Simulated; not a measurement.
# The substitutional impurity N_O in YOF (R-3m) at charge −1, part 2 of 2

Wanted: the geometry of N_O at charge −1 in YOF (R-3m), and the states that it brings. We take a cell of 36 host atoms with 1 O taken out and 1 N put in.

Plane-wave PAW DFT, LDA; relaxation and single points of a defect supercell at fixed charge in a uniform background.

So far: Set-up; Relaxation, LDA.

## 3. Levels and charges at this geometry

Level of this step: plane-wave PAW DFT, LDA; single point of a charged defect supercell on the structure relaxed with LDA.

The relaxed structure is kept and the sampling changed to a 2×2×2 shifted mesh. This run also reports how far each state near the gap is spread.

The sampling is now a 2×2×2 shifted mesh.

qm1.point/input.yaml reads:

```yaml
crystal:
  checkpoint: "../qm1.relax.run"
  host: checkpoint
total_charge: -1
basis:
  ecutwfc: 420
  xc_grid: 2
hamiltonian:
  xc: lda
kpoints:
  mp_grid: { grid: [2, 2, 2], shift: [0.5, 0.5, 0.5] }
scf:
  occupations: { method: fermi_dirac, width: 0.01 }
  max_iter: 100
output:
  forces: true
  eigenvalues: true
  charged_corrections:
    epsilon: [3.59, 3.59, 3.34]
    static_epsilon: [12.42, 12.42, 11.52]
    defect_position: [0.189416, 0.459611, 0.863502]
  eigenstates: { localisation: true }
  populations: true
  band_densities: [{ bands: [v1, v1] }, { bands: [c1, c1] }]
  write_density: true
  write_potential: true
  volumetric_format: npy
  elf: true
checkpoint:
  write: "../qm1.point.run"
  compress: false
  write_wavefunctions: false
  write_every: 100000
```

The run is started by

```sh
$ dft run input.yaml --threads 2 --pin off --max-ram 3768MiB --backend cpu --events-out ev --progress --plain --runs-dir out
```

Numbers of over 12 decimals in the logs are rounded to 6 here.

What it wrote:

```text
[...]
crystal.checkpoint: the structure is that of <dir>, a `relax` run, at its step 7: its result, under lda at a charge of -1 e; 36 atoms read, 0 with a starting moment; no density is read with it (checkpoint.read); crystal.structure_sha256 for this input is
[...]
Crystal: 36 atoms, lattice volume = 449.439 Å³
Basis set: ecut = 420 eV, 8753 PW (Γ), exchange–correlation on 100×150×90 points (8 copies of the dense FFT grid, shifted against one another)
Bands: 180, of which v1, the nominal top of the filled ones, is band 144 counted from 1 (143 counted from 0)
Symmetry: 1 space group operations
[...]
k-points: 4 of 8 (time reversal used)
[...]
SCF iter   1: F=—  HF=-61021.698482 eV  |F-HF|=—  |Δ(HF+E_count)|=         —  Δρ=2.71e-2  dr2=2.58e0  ethr=1.77e-3  ⟨swp⟩=5.5  Hψ=2492  notcnv=0  defer=60
[...]
SCF iter   9: F=-61020.985550 eV  HF=-61020.985550 eV  |F-HF|=1.47e-8  |Δ(HF+E_count)|=   2.57e-7  Δρ=3.97e-6  dr2=6.20e-8  ethr=3.47e-11  ⟨swp⟩=18.0  Hψ=5179  notcnv=0
SCF 1 converged in 9 iterations: F = -61020.985550 eV  dr2 = 6.20e-8
[...]
SCF converged after 9 iterations
Free energy (F): -61020.985550 eV
[...]
Internal energy: -61020.985550 eV  (E = F + TS)
E sigma→0 (E₀):  -61020.985550 eV
Fermi energy:    11.566776 eV
[...]
--- Forces (eV/Å), atoms counted from 1 ---
  atom   1  Y     -0.14856605    -0.06115885     0.07476324
  atom   2  Y      0.19936018     0.09321533    -0.09981604
  [... 1 atom left out ...]
  atom   4  O      0.08843593     0.08795459    -0.04192650
  [... 2 atoms left out ...]
  atom   7  Y     -0.25101261    -0.01338953     0.11661263
  atom   8  Y      0.19772028     0.13137541    -0.05016947
  atom   9  N     -0.17515356    -0.19313814     0.02148745
  [... 2 atoms left out ...]
  atom  12  F     -0.03250609     0.01898650     0.00904069
  [... 5 atoms left out ...]
  atom  18  F     -0.07553094     0.03374567    -0.01962211
  [... 7 atoms left out ...]
  atom  26  Y      0.23294245     0.07507377    -0.02177302
  [... 1 atom left out ...]
  atom  28  O      0.14061799     0.11843428    -0.04563176
  [... 1 atom left out ...]
  atom  30  F     -0.07788207     0.01728911     0.01131484
  [... 6 atoms left out ...]
  max |Σ_I F_I| component: 1.54e-5 eV/Å
[...]
F Makov-Payne    = n/a  (the rows are of the electrons' constant alone; dft place-levels tells what screens the charge)
[...]
--- Band table (eV) ---
[...]
[... further k-points left out ...]
--- Löwdin populations: 36 sites ---
  site symbol       q [e]
     0      Y      9.9153
     1      Y      9.9879
  [... 1 atom left out ...]
     3      O      6.6304
  [... 2 atoms left out ...]
     6      Y      9.9894
     7      Y      9.9837
     8      N      5.7057
  [... 2 atoms left out ...]
    11      F      7.4278
  [... 5 atoms left out ...]
    17      F      7.4225
  [... 7 atoms left out ...]
    25      Y      9.9759
  [... 1 atom left out ...]
    27      O      6.6318
  [... 1 atom left out ...]
    29      F      7.4226
  [... 6 atoms left out ...]
  spilling = 0.003045 (of n_electrons = 288.000000)
--- Band densities, each state counted as filled ---
  window                                       electrons  max residual (eV)  cut levels
  bands: [v1, v1]                               2.000000             1.8e-9           0
  bands: [c1, c1]                               2.000000             2.2e-4           0
```

It took 83 s on 2 threads of Arm Neoverse N1, shared host; peak memory 1.1 GiB.

Under LDA at a 2×2×2 shifted mesh the largest force component on this structure is 0.25 eV/Å, so it isn't at rest in these settings.

From eigenstates.tsv, first k-point; energies on the run's zero. The participation number counts the atoms that a state is spread over, of 36; bands count from 0.

```tsv
spin	band	energy (eV)	occupation	participation	largest share on	share
both	138	8.157	2.00	12.2	O4	0.12
both	139	8.178	2.00	11.1	O27	0.16
both	140	8.266	2.00	13.8	O33	0.12
both	141	9.422	2.00	2.4	N9	0.63
both	142	9.468	2.00	2.6	N9	0.60
both	143	9.579	2.00	2.3	N9	0.65
both	144	13.653	0.00	29.0	Y14	0.05
both	145	14.080	0.00	25.2	Y14	0.07
both	146	14.120	0.00	28.0	Y1	0.06
both	147	14.216	0.00	27.0	N9	0.06
both	148	14.289	0.00	27.8	Y14	0.06
```

Under LDA at the first k-point of a 2×2×2 shifted mesh, the highest filled state is spread over 2 of 36 atoms, and the lowest empty one, 4.07 eV above it, is spread over 29 of 36 atoms.

Löwdin populations of the atoms near the centre, and their excess over far atoms of the same element, which can also hold differences between inequivalent host sites (the log counts sites from 0):

```tsv
atom	distance from the centre (Å)	electrons	excess
N9	0.02	5.706	-
Y2	2.16	9.988	0.075
Y26	2.18	9.976	0.063
Y7	2.19	9.989	0.077
Y8	2.20	9.984	0.071
F12	2.73	7.428	-0.003
F18	2.74	7.422	-0.009
F30	2.75	7.423	-0.008
```

Smooth density of the highest filled band in the bc plane at fractional x = 0.189, through the centre, with atoms of Y and O and N within 0.45 Å of it.

Values in units of 1e-1 Å⁻³, 10 rows by 16 columns, each cell a mean:
```
0.0 0.0 0.0 0.0 0.0 0.1 2.1 8.9 1.3 0.1 0.0 0.0 0.0 0.0 0.0 0.0
0.0 0.0 0.0 0.0 0.0 0.1 1.3 8.5 1.6 0.1 0.0 0.0 0.0 0.0 0.0 0.0
0.0 0.0 0.0 0.0 0.0 0.0 0.8 3.8 1.9 0.2 0.0 0.0 0.0 0.0 0.0 0.0
0.0 0.0 0.0 0.0 0.0 0.0 0.1 0.5 0.5 0.1 0.0 0.0 0.0 0.0 0.0 0.0
0.0 0.0 0.0 0.0 0.0 0.0 0.0 0.1 0.1 0.0 0.0 0.0 0.0 0.0 0.0 0.0
0.0 0.0 0.0 0.0 0.0 0.0 0.0 0.0 0.0 0.0 0.0 0.0 0.0 0.0 0.0 0.0
0.0 0.0 0.0 0.0 0.0 0.1 0.2 0.0 0.0 0.0 0.0 0.0 0.0 0.0 0.0 0.0
0.0 0.0 0.0 0.0 0.0 0.1 0.2 0.2 0.0 0.0 0.0 0.0 0.0 0.0 0.0 0.0
0.0 0.0 0.0 0.0 0.0 0.1 0.2 0.1 0.0 0.0 0.0 0.0 0.0 0.0 0.0 0.0
0.0 0.0 0.0 0.0 0.0 0.1 1.2 1.6 0.3 0.0 0.0 0.0 0.0 0.0 0.0 0.0
```
Columns run along b (11.2 Å), rows up along c (6.6 Å). Atoms in or near the plane, at fractional coordinates: Y at (0.08, 0.22), O at (0.12, 0.86), Y at (0.42, 0.22), N at (0.46, 0.87), Y at (0.75, 0.23), O at (0.79, 0.87).

Smooth density of the lowest empty band in the bc plane at fractional x = 0.189, through the centre, with atoms of Y and O and N within 0.45 Å of it.

Values in units of 1e-2 Å⁻³, 10 rows by 16 columns, each cell a mean:
```
0.3 0.5 0.9 0.4 0.8 0.4 0.5 1.0 0.6 0.6 0.8 0.2 0.8 0.7 0.6 1.0
0.6 1.6 2.2 0.5 0.9 0.6 1.1 2.4 1.2 0.6 1.0 0.5 2.5 1.6 0.6 1.4
0.3 0.2 0.1 0.2 0.3 0.2 0.2 0.3 0.2 0.2 0.3 0.2 0.2 0.1 0.3 0.4
0.0 0.0 0.0 0.0 0.1 0.0 0.0 0.0 0.0 0.0 0.0 0.0 0.0 0.0 0.1 0.1
0.0 0.0 0.0 0.0 0.0 0.0 0.0 0.0 0.0 0.0 0.0 0.0 0.0 0.0 0.0 0.0
0.1 0.1 0.1 0.0 0.1 0.0 0.1 0.1 0.0 0.1 0.1 0.1 0.2 0.1 0.0 0.1
0.6 0.8 0.5 0.1 0.3 0.5 0.3 0.6 0.1 0.2 0.8 0.4 1.2 0.4 0.1 0.7
1.5 1.5 1.1 0.2 0.4 1.2 0.9 1.3 0.5 0.2 1.0 1.2 1.7 0.9 0.2 0.9
0.3 0.6 0.3 0.2 0.2 0.4 0.4 0.3 0.4 0.1 0.3 0.4 0.4 0.3 0.2 0.4
0.2 0.1 0.1 0.3 0.3 0.2 0.0 0.1 0.2 0.3 0.4 0.1 0.1 0.1 0.3 0.4
```
Columns run along b (11.2 Å), rows up along c (6.6 Å). Atoms in or near the plane, at fractional coordinates: Y at (0.08, 0.22), O at (0.12, 0.86), Y at (0.42, 0.22), N at (0.46, 0.87), Y at (0.75, 0.23), O at (0.79, 0.87).

Electrostatic potential energy in the bc plane at fractional x = 0.189, through the centre, with atoms of Y and O and N within 0.45 Å of it. With pseudopotentials it is smooth inside the atoms' cores, unlike the true potential.

Ten even steps from '_' (-41 eV) to '@' (14 eV), each cell a mean:
```
@@@@##++++%%@@@@@@@@@@@@@@##==**@@@@@@@@@@@@@@%%++++##@@@@@@@@@@
@@@@++....==@@@@%%%%%%@@%%--__..**@@@@%%%%@@@@##::__::##@@@@%%%%
%%@@**..__--%%@@%%%%%%%%@@++____--%%@@%%%%%%@@%%--__..**@@%%%%%%
%%@@%%**--++%%@@%%%%%%%%@@%%==--**@@@@%%%%%%%%@@##====##@@%%%%%%
%%@@@@@@@@@@@@@@@@%%%%%%@@@@@@@@@@@@@@%%%%%%%%@@@@@@@@@@@@@@%%%%
@@@@@@@@@@@@@@@@@@@@@@@@@@@@@@@@@@@@@@@@@@@@@@@@@@@@@@@@@@@@@@@@
@@@@@@@@@@@@@@@@@@@@@@@@@@@@@@@@@@@@@@@@@@@@@@@@@@@@@@@@@@@@@@@@
@@@@@@@@@@@@@@@@@@@@@@@@@@@@@@@@@@@@@@@@@@@@@@@@@@@@@@@@@@@@@@@@
@@@@@@@@@@@@@@@@@@@@@@@@@@@@@@@@@@@@@@@@@@@@@@@@@@@@@@@@@@@@@@@@
@@@@@@@@@@@@@@@@@@@@@@@@@@@@@@@@@@@@@@@@@@@@@@@@@@@@@@@@@@@@@@@@
%%%%%%@@@@@@@@@@@@@@@@%%%%%%@@@@@@@@@@@@@@%%%%%%%%@@@@@@@@@@@@@@
**++++##%%@@@@@@@@@@%%******%%@@@@@@@@@@%%##++++**%%@@@@@@@@@@%%
--....--##@@@@@@@@%%**--..::++%%@@@@@@@@%%++..__::++%%@@@@@@@@##
::______==%%@@@@@@%%**..____::**%%@@@@@@%%==______--##@@@@@@@@##
==______--##@@@@@@@@##::____..++%%@@@@@@%%**::____::**%%@@@@@@%%
##==::::++%%@@@@@@@@%%**::..::**%%@@@@@@@@%%++::::==##%%@@@@@@@@
@@%%****##%%@@@@@@@@@@%%##****##@@@@@@@@@@@@%%##**##%%@@@@@@@@@@
@@@@@@%%@@@@@@@@@@@@@@@@@@%%%%@@@@@@@@@@@@@@@@@@%%@@@@@@@@@@@@@@
```
Columns run along b (11.2 Å; values clipped at the 3rd and 97th percentile), rows up along c (6.6 Å). Atoms in or near the plane, at fractional coordinates: Y at (0.08, 0.22), O at (0.12, 0.86), Y at (0.42, 0.22), N at (0.46, 0.87), Y at (0.75, 0.23), O at (0.79, 0.87).

From the caveats of place-levels on the LDA run of this state at a 2×2×2 shifted mesh, each cut to its opening words:

- charge −1: how wide its charge is, is not read beside other atoms or cores, and a band state would take no correction
- charge −1: its displacements don't fall off away from the defect: farther atoms stand 0.026 Å off the host's places

## 4. What came out

```yaml
charge: −1
total_moment: none, the run has no spin polarisation
energy_gained_in_the_first_finished_relaxation_of_this_state_as_set_up: 1.28 eV, from the randomly displaced start
largest_displacement_from_the_ideal_sites: 0.09 Å
neighbours_of_n9: Y 2.16, Y 2.18, Y 2.19, Y 2.20, F 2.74, F 2.75, F 2.75, O 2.79, O 2.80 Å
correction_by_place_levels_image_charge_and_alignment_lda: 0.18 eV
move_of_n9_off_its_site: 0.01 Å
highest_filled_state_at_the_first_k_point: spread over 2 of 36 atoms
lowest_empty_state_at_the_first_k_point: 4.07 eV above it, spread over 29 of 36 atoms
```

What this shows: At charge −1 the cell relaxes by 1.28 eV from its start (a figure that depends in part on that start) in its first finished relaxation; after the last one (LDA) atoms stand up to 0.09 Å from the ideal sites; at the first k-point the highest filled state is spread over 2 of 36 atoms and the lowest empty one lies 4.07 eV above it. place-levels (LDA) holds charge −1 at 0 μB, and puts (0/−1) at 1.22 eV above the valence top, with a gap of 4.95 eV. The energy fell by 1.279 eV from the randomly displaced start; against the sites as typed, F30 ends farthest off, by 0.09 Å, once the mean shift is taken out. What this leaves open: the images are only 6.6 Å apart; LDA makes the gap too small and tends to spread out bound carriers; force components of up to 0.25 eV/Å remain in a run at the final settings.

[Logs are printed without paths, hosts, clocks, repeated set-up lines and the standing remarks that a program may print on its own settings, such as how far it seeks lower states.]

[Hosts, paths, dates, database ids (printed as entryN), source tags and the programs' standing remarks are cut or masked in the printed files.]

[A defect's name tells the site on which it was built; relaxed atoms can leave that site.]

[For some hosts the program warned that the k-mesh of the response run may be too coarse for force constants and the static dielectric constant; such warnings are not shown here.]
